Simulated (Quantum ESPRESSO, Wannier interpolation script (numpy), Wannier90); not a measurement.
# Au: Hall response at cheaper and tighter settings, part 2 of 2

Aim: repeat the whole chain for Au with tighter settings, and see what each step buys.

Quantum ESPRESSO and Wannier90; PBE, plane waves, spinors with spin–orbit coupling; Wannier interpolation.

So far. Step 7 (Self-consistent run, Quantum ESPRESSO): The run, held to time reversal, converged; its Fermi energy lies at 20.94 eV on this program's zero. Step 7 (Self-consistent run, Quantum ESPRESSO): Against the run before, the free energy moves by -46 meV an atom.

The database entry behind the starting cell differs from later determinations by our own check (0.1 to 0.3 % short, probably kX units), so it need not match the best structure at ambient conditions.

## Step 9: Interpolation on dense meshes

Level of this step: Wannier interpolation of PBE plane-wave DFT on spinors with spin-orbit coupling, PseudoDojo norm-conserving fully relativistic potentials; rigid bands, intrinsic parts (Wannier interpolation script (numpy)).

The same sums are made on Wannier90's model.

Contents of berry.in:

```
seed = w
model = wannier90
reduce_mesh = true
fermi_energy = 20.94051
temperature = 300
threads = 4
electrons = 11
meshes = 42 42 42  90 90 90  132 132 132
outer_window = 10.84 58.09
frozen_window = 10.84 23.94
l_leaves_out = 2  # p shells of the metals
broadening = 0.05
```

The run is started by

```bash
$ python berry.py berry.in
```

What it wrote:

```text
Wannier interpolation of Berry-phase quantities

 bands 38, functions 18, k-points 216 (6 6 6), neighbours 8
 states in the outer window: 32 to 36; frozen: 10 to 12
 subspace: Omega_I = 14.0043 A^2 [...]; least singular value of the projections 1.68e-01; [...]; share on the trial orbitals 0.9959
 total spread 22.8652 A^2
   n      centre (A)                     spread (A^2)
   1    0.0000    0.0000    0.0000     1.6122
   2    0.0000    0.0000    0.0000     1.6122
   3    0.0000    0.0000    0.0000     1.9959
   4    0.0000    0.0000    0.0000     1.9959
   5    0.0000    0.0000    0.0000     1.9959
   6    0.0000    0.0000    0.0000     1.9959
[...]
sums are averaged over 96 operations of the point group (48 with time reversal)
 Fermi level of the model for 11 electrons at 300 K: 21.1108 eV (+170 meV from the typed one)
 model ready after 3 s

 anomalous Hall conductivity at the Fermi level (S/cm)
   mesh            T = 0: yz          zx          xy    |  T: yz          zx          xy       seconds   points summed
   42   42   42          0.0         0.0         0.0  |         0.0         0.0         0.0       9.2     74088
   90   90   90          0.0         0.0         0.0  |         0.0         0.0         0.0       3.3     25920
  132  132  132          0.0         0.0         0.0  |         0.0         0.0         0.0       8.6     70848
 mesh 42 42 42: spin Hall z:xy x:yz y:zx     361.0     361.0     361.0; orbital     390.4     390.4     390.4; Nernst   0.000   0.000   0.000
 mesh 90 90 90: spin Hall z:xy x:yz y:zx     360.8     360.8     360.8; orbital     390.9     390.9     390.9; Nernst   0.000   0.000   0.000
 mesh 132 132 132: spin Hall z:xy x:yz y:zx     360.7     360.7     360.7; orbital     390.7     390.7     390.7; Nernst   0.000   0.000   0.000
 largest part removed by the averaging on the shifted mesh 42 42 42 (noise of model and mesh): ahc 0, shc 0, ohc 1

 at the Fermi level, T = 300 K: states below 11.000, density of states 0.292 /eV a cell
[...]
plasma energies xx yy zz (eV):    8.739    8.739    8.739
[...]
spin Hall conductivity ((hbar/e) S/cm); rows current, columns field
   x         0.0        0.0        0.0
             0.0        0.0      360.7
             0.0     -360.7        0.0
   y         0.0        0.0     -360.7
             0.0        0.0        0.0
           360.7        0.0        0.0
   z         0.0      360.7        0.0
          -360.7        0.0        0.0
             0.0        0.0        0.0
 orbital (atom-centred) Hall conductivity ((hbar/e) S/cm); rows current, columns field
   x         0.0        0.0        0.0
             0.0        0.0      390.7
             0.0     -390.7        0.0
   y         0.0        0.0     -390.7
             0.0        0.0        0.0
           390.7        0.0        0.0
   z         0.0      390.7        0.0
          -390.7        0.0        0.0
             0.0        0.0        0.0
[...]
done after 24 s
```

Elapsed: 24 s, on 4 threads of Arm Neoverse V2, shared host; peak memory 0.26 GiB; 91 s of CPU time.

Counting electrons on the dense mesh moves the Fermi energy by +170 meV from the typed one; the mesh and smearing of the self-consistent run and the miss of the model all enter. All sums of the script use the moved value.

The model follows the run's bands within 1.5 eV of the Fermi energy to 21 meV r.m.s. and 56 meV at worst, inside the 50 and 400 meV that were set as limits.

On the meshes from coarse to fine the spin Hall component z:xy at 300 K reads 361, 361 and 361 (hbar/e) S/cm. The last step changes it by under 1 %, so at the Fermi energy the sum has settled for this model.

## Step 10: The state with spin–orbit coupling, Quantum ESPRESSO

The chain is run anew with the cutoff, the self-consistent mesh, the Wannier mesh and the top of the frozen window raised together, so their effects aren't told apart.

Contents of scf.in:

```
&control
  calculation = 'scf', prefix = 'w', outdir = './tmp', pseudo_dir = './pseudo'
/
&system
  ibrav = 0, nat = 1, ntyp = 1
  ecutwfc = 76
  occupations = 'smearing', smearing = 'fd', degauss = 0.003675
  nbnd = 29
  noncolin = .true., lspinorb = .true.
/
&electrons
  conv_thr = 1e-09, mixing_beta = 0.4, mixing_mode = 'plain', electron_maxstep = 100
/
CELL_PARAMETERS angstrom
 0.00000000 2.03500000 2.03500000
 2.03500000 0.00000000 2.03500000
 2.03500000 2.03500000 0.00000000
ATOMIC_SPECIES
 Au 1.0 Au.upf
ATOMIC_POSITIONS crystal
 Au 0.00000000 0.00000000 0.00000000
K_POINTS automatic
 11 11 11 0 0 0
```

The run is started by

```bash
$ OMP_NUM_THREADS=1 mpirun -n 4 pw.x -nk 4 -in scf.in > scf.out
```

What it wrote:

```text
[excerpt: banner, timings and solver notes left out]
[banner, memory and clock lines left out]
     bravais-lattice index     =            0
     lattice parameter (alat)  =       5.4385  a.u.
     unit-cell volume          =     113.7417 (a.u.)^3
     number of atoms/cell      =            1
     number of atomic types    =            1
     number of electrons       =        19.00
     number of Kohn-Sham states=           29
[...]
The total energy is F=E-TS. E is the sum of the following terms:
     one-electron contribution =     -81.08609674 Ry
     hartree contribution      =      51.59817461 Ry
     xc contribution           =     -50.72012852 Ry
     ewald contribution        =    -215.19897627 Ry
     convergence has been achieved in   8 iterations
     XML data file, charge density, pseudopotentials, collected wavefunctions
                                        0.00s GPU  (     473 calls)
                                        0.00s GPU  (     473 calls)
[key lines of the parts left out:]
!    total energy              =    -295.40722363 Ry
the Fermi energy is    21.0611 ev
```

Elapsed: 11 s, on 4 MPI ranks.

Numbers from this step:

- Fermi energy: 21.06 eV

The run, held to time reversal, converged; its Fermi energy lies at 21.06 eV on this program's zero.

Against the run before, the free energy moves by 5.3 meV an atom.

## Step 11: Wannier90

Wannier90 is run for this member, with up to 200 localisation steps.

Contents of w.win:

```
num_wann = 18
num_bands = 38
exclude_bands = 1-8
dis_win_max = 58.09
dis_froz_max = 25.06
dis_num_iter = 200
dis_conv_tol = 1e-7
dis_mix_ratio = 0.8
num_iter = 200
conv_tol = 1e-6
conv_window = 4
num_print_cycles = 50
guiding_centres = true
spinors = true
spn_formatted = true
write_u_matrices = true
begin projections
f=0.000000,0.000000,0.000000:s;p;d
end projections
begin unit_cell_cart
ang
 0.00000000 2.03500000 2.03500000
 2.03500000 0.00000000 2.03500000
 2.03500000 2.03500000 0.00000000
end unit_cell_cart
begin atoms_frac
Au 0.00000000 0.00000000 0.00000000
end atoms_frac
mp_grid = 7 7 7
begin kpoints
 0.0000000000 0.0000000000 0.0000000000
 0.0000000000 0.0000000000 0.1428571429
 0.0000000000 0.0000000000 0.2857142857
 ... (the rest of the uniform mesh)
end kpoints
```

The run is started by

```bash
$ OMP_NUM_THREADS=1 mpirun -n 4 wannier90.x w > wannier90.out
```

What it wrote:

```text
[excerpt: banners, tables of k-points and intermediate centres left out]
                                    SYSTEM
                                    ------
                              Lattice Vectors (Ang)
                    a_1     0.000000   2.035000   2.035000
                    a_2     2.035000   0.000000   2.035000
                    a_3     2.035000   2.035000   0.000000
                   Unit Cell Volume:      16.85479  (Ang^3)
                        Reciprocal-Space Vectors (Ang^-1)
                    b_1    -1.543780   1.543780   1.543780
[...]
 All done: wannier90 exiting
```

Numbers from this step:

```yaml
gauge_invariant_spread: 14.54 Å²
diagonal_spread: 9.99e-4 Å²
off_diagonal_spread: 9.105 Å²
total_spread: 23.65 Å²
```

Interpolated by postw90 (geninterp) along a path through the zone, the model misses the run's bands near the Fermi energy by 27 meV r.m.s. (95 meV at most).

## Step 12: Sums over the zone

The same sums are made on Wannier90's model.

Contents of berry.in:

```
seed = w
model = wannier90
reduce_mesh = true
fermi_energy = 21.06114
temperature = 300
threads = 4
electrons = 11
meshes = 42 42 42  91 91 91  133 133 133
outer_window = 10.84 58.09
frozen_window = 10.84 25.06
l_leaves_out = 2  # p shells of the metals
broadening = 0.05
```

The run is started by

```bash
$ python berry.py berry.in
```

What it wrote:

```text
Wannier interpolation of Berry-phase quantities

 bands 38, functions 18, k-points 343 (7 7 7), neighbours 8
 states in the outer window: 32 to 36; frozen: 12 to 14
 subspace: Omega_I = 14.5443 A^2 [...]; least singular value of the projections 1.68e-01; [...]; share on the trial orbitals 0.9952
 total spread 23.6507 A^2
   n      centre (A)                     spread (A^2)
   1    0.0000    0.0000    0.0000     1.6557
   2    0.0000    0.0000    0.0000     1.6557
   3    0.0000    0.0000    0.0000     2.1085
   4    0.0000    0.0000    0.0000     2.1085
   5    0.0000    0.0000    0.0000     2.1085
   6    0.0000    0.0000    0.0000     2.1085
[...]
sums are averaged over 96 operations of the point group (48 with time reversal)
 Fermi level of the model for 11 electrons at 300 K: 21.1048 eV (+44 meV from the typed one)
 model ready after 4 s

 anomalous Hall conductivity at the Fermi level (S/cm)
   mesh            T = 0: yz          zx          xy    |  T: yz          zx          xy       seconds   points summed
   42   42   42          0.0         0.0         0.0  |         0.0         0.0         0.0       8.8     74088
   91   91   91          0.0         0.0         0.0  |         0.0         0.0         0.0       3.5     28812
  133  133  133          0.0         0.0         0.0  |         0.0         0.0         0.0       9.1     75460
 mesh 42 42 42: spin Hall z:xy x:yz y:zx     363.3     363.3     363.3; orbital     405.3     405.3     405.3; Nernst   0.000   0.000   0.000
 mesh 91 91 91: spin Hall z:xy x:yz y:zx     363.2     363.2     363.2; orbital     405.6     405.6     405.6; Nernst   0.000   0.000   0.000
 mesh 133 133 133: spin Hall z:xy x:yz y:zx     363.2     363.2     363.2; orbital     405.6     405.6     405.6; Nernst   0.000   0.000   0.000
 largest part removed by the averaging on the shifted mesh 42 42 42 (noise of model and mesh): ahc 0, shc 0, ohc 1

 at the Fermi level, T = 300 K: states below 11.000, density of states 0.299 /eV a cell
[...]
plasma energies xx yy zz (eV):    8.675    8.675    8.675
[...]
spin Hall conductivity ((hbar/e) S/cm); rows current, columns field
   x         0.0        0.0        0.0
             0.0        0.0      363.2
             0.0     -363.2        0.0
   y         0.0        0.0     -363.2
             0.0        0.0        0.0
           363.2        0.0        0.0
   z         0.0      363.2        0.0
          -363.2        0.0        0.0
             0.0        0.0        0.0
 orbital (atom-centred) Hall conductivity ((hbar/e) S/cm); rows current, columns field
   x         0.0        0.0        0.0
             0.0        0.0      405.6
             0.0     -405.6        0.0
   y         0.0        0.0     -405.6
             0.0        0.0        0.0
           405.6        0.0        0.0
   z         0.0      405.6        0.0
          -405.6        0.0        0.0
             0.0        0.0        0.0
[...]
done after 25 s
```

Wall time 25 s (4 threads); peak memory 0.39 GiB; 93 s of CPU time.

Counting electrons on the dense mesh moves the Fermi energy by +44 meV from the typed one; the mesh and smearing of the self-consistent run and the miss of the model all enter. All sums of the script use the moved value.

The model follows the run's bands within 1.5 eV of the Fermi energy to 27 meV r.m.s. and 95 meV at worst, inside the 50 and 400 meV that were set as limits.

On the meshes from coarse to fine the spin Hall component z:xy at 300 K reads 363, 363 and 363 (hbar/e) S/cm. The last step changes it by under 1 %, so at the Fermi energy the sum has settled for this model.

## Step 13: The runs together

| run | spin Hall conductivity ((hbar/e) S/cm) | miss along the path near the Fermi energy, r.m.s. (eV) |
| --- | --- | --- |
| 884.4 eV, SCF 9×9×9, Wannier 6×6×6 | 361 | 0.0207 |
| 1034 eV, SCF 11×11×11, Wannier 7×7×7 | 363 | 0.0272 |

The runs together, line z:xy. The spin Hall conductivity, z:xy by shift of the Fermi energy, zero at the neutral filling; values in (hbar/e) S/cm:

| shift of the Fermi energy (eV) | 884.4 eV, SCF 9×9×9, Wannier 6×6×6 | 1034 eV, SCF 11×11×11, Wannier 7×7×7 |
| --- | --- | --- |
| -1.50 | 1207 | 1202 |
| -1.40 | 1048 | 1050 |
| -1.35 | 983 | 988 |
| -1.25 | 874 | 883 |
| -1.20 | 829 | 838 |
| -1.10 | 754 | 760 |
| -1.00 | 693 | 698 |
| -0.95 | 666 | 671 |
| -0.85 | 616 | 621 |
| -0.75 | 572 | 576 |
| -0.70 | 552 | 556 |
| -0.60 | 515 | 519 |
| -0.55 | 498 | 502 |
| -0.45 | 466 | 470 |
| -0.35 | 438 | 442 |
| -0.30 | 426 | 429 |
| -0.20 | 402 | 405 |
| -0.10 | 380 | 383 |
| -0.05 | 370 | 373 |
| 0.00 | 361 | 363 |
| 0.05 | 352 | 354 |
| 0.10 | 343 | 345 |
| 0.20 | 327 | 329 |
| 0.30 | 313 | 314 |
| 0.35 | 306 | 307 |
| 0.45 | 294 | 295 |
| 0.55 | 282 | 283 |
| 0.60 | 277 | 278 |
| 0.70 | 268 | 268 |
| 0.75 | 263 | 263 |
| 0.85 | 255 | 255 |
| 0.95 | 247 | 247 |
| 1.00 | 244 | 243 |
| 1.10 | 237 | 237 |
| 1.20 | 232 | 231 |
| 1.25 | 229 | 228 |
| 1.35 | 225 | 224 |
| 1.40 | 223 | 222 |
| 1.50 | 219 | 218 |

## Step 14: Summary of results

| Quantity | Value |
| --- | --- |
| spin Hall conductivity z:xy, 884.4 eV, SCF 9×9×9, Wannier 6×6×6 | 361 (hbar/e) S/cm |
| spin Hall conductivity z:xy, 1034 eV, SCF 11×11×11, Wannier 7×7×7 | 363 (hbar/e) S/cm |

**Reading.** Runs whose values don't stand are left out. From the first to the last of the runs compared the spin Hall conductivity goes from 361 to 363 (hbar/e) S/cm; the last two runs agree within 1 %. Only the intrinsic part is computed; wherever there are carriers, scattering adds side-jump and skew parts of either sign.

[Logs and program files are shortened in this print: banners, set-up blocks, solver, clock and traceback lines can be left out without a mark of their own.]

[Logs are printed without paths, hosts, clocks, repeated set-up lines and the standing remarks that a program may print on its own settings, such as how far it seeks lower states.]

[Hosts, paths, dates, database ids (printed as entryN), source tags and the programs' standing remarks are cut or masked in the printed files.]

[Where a cell is said to come from a database of computed structures, the database is the Materials Project.]

[Lattice constants of own cells that a recipe calls measured were typed without a cited source.]

[This study's Quantum ESPRESSO runs used version 7.5.]
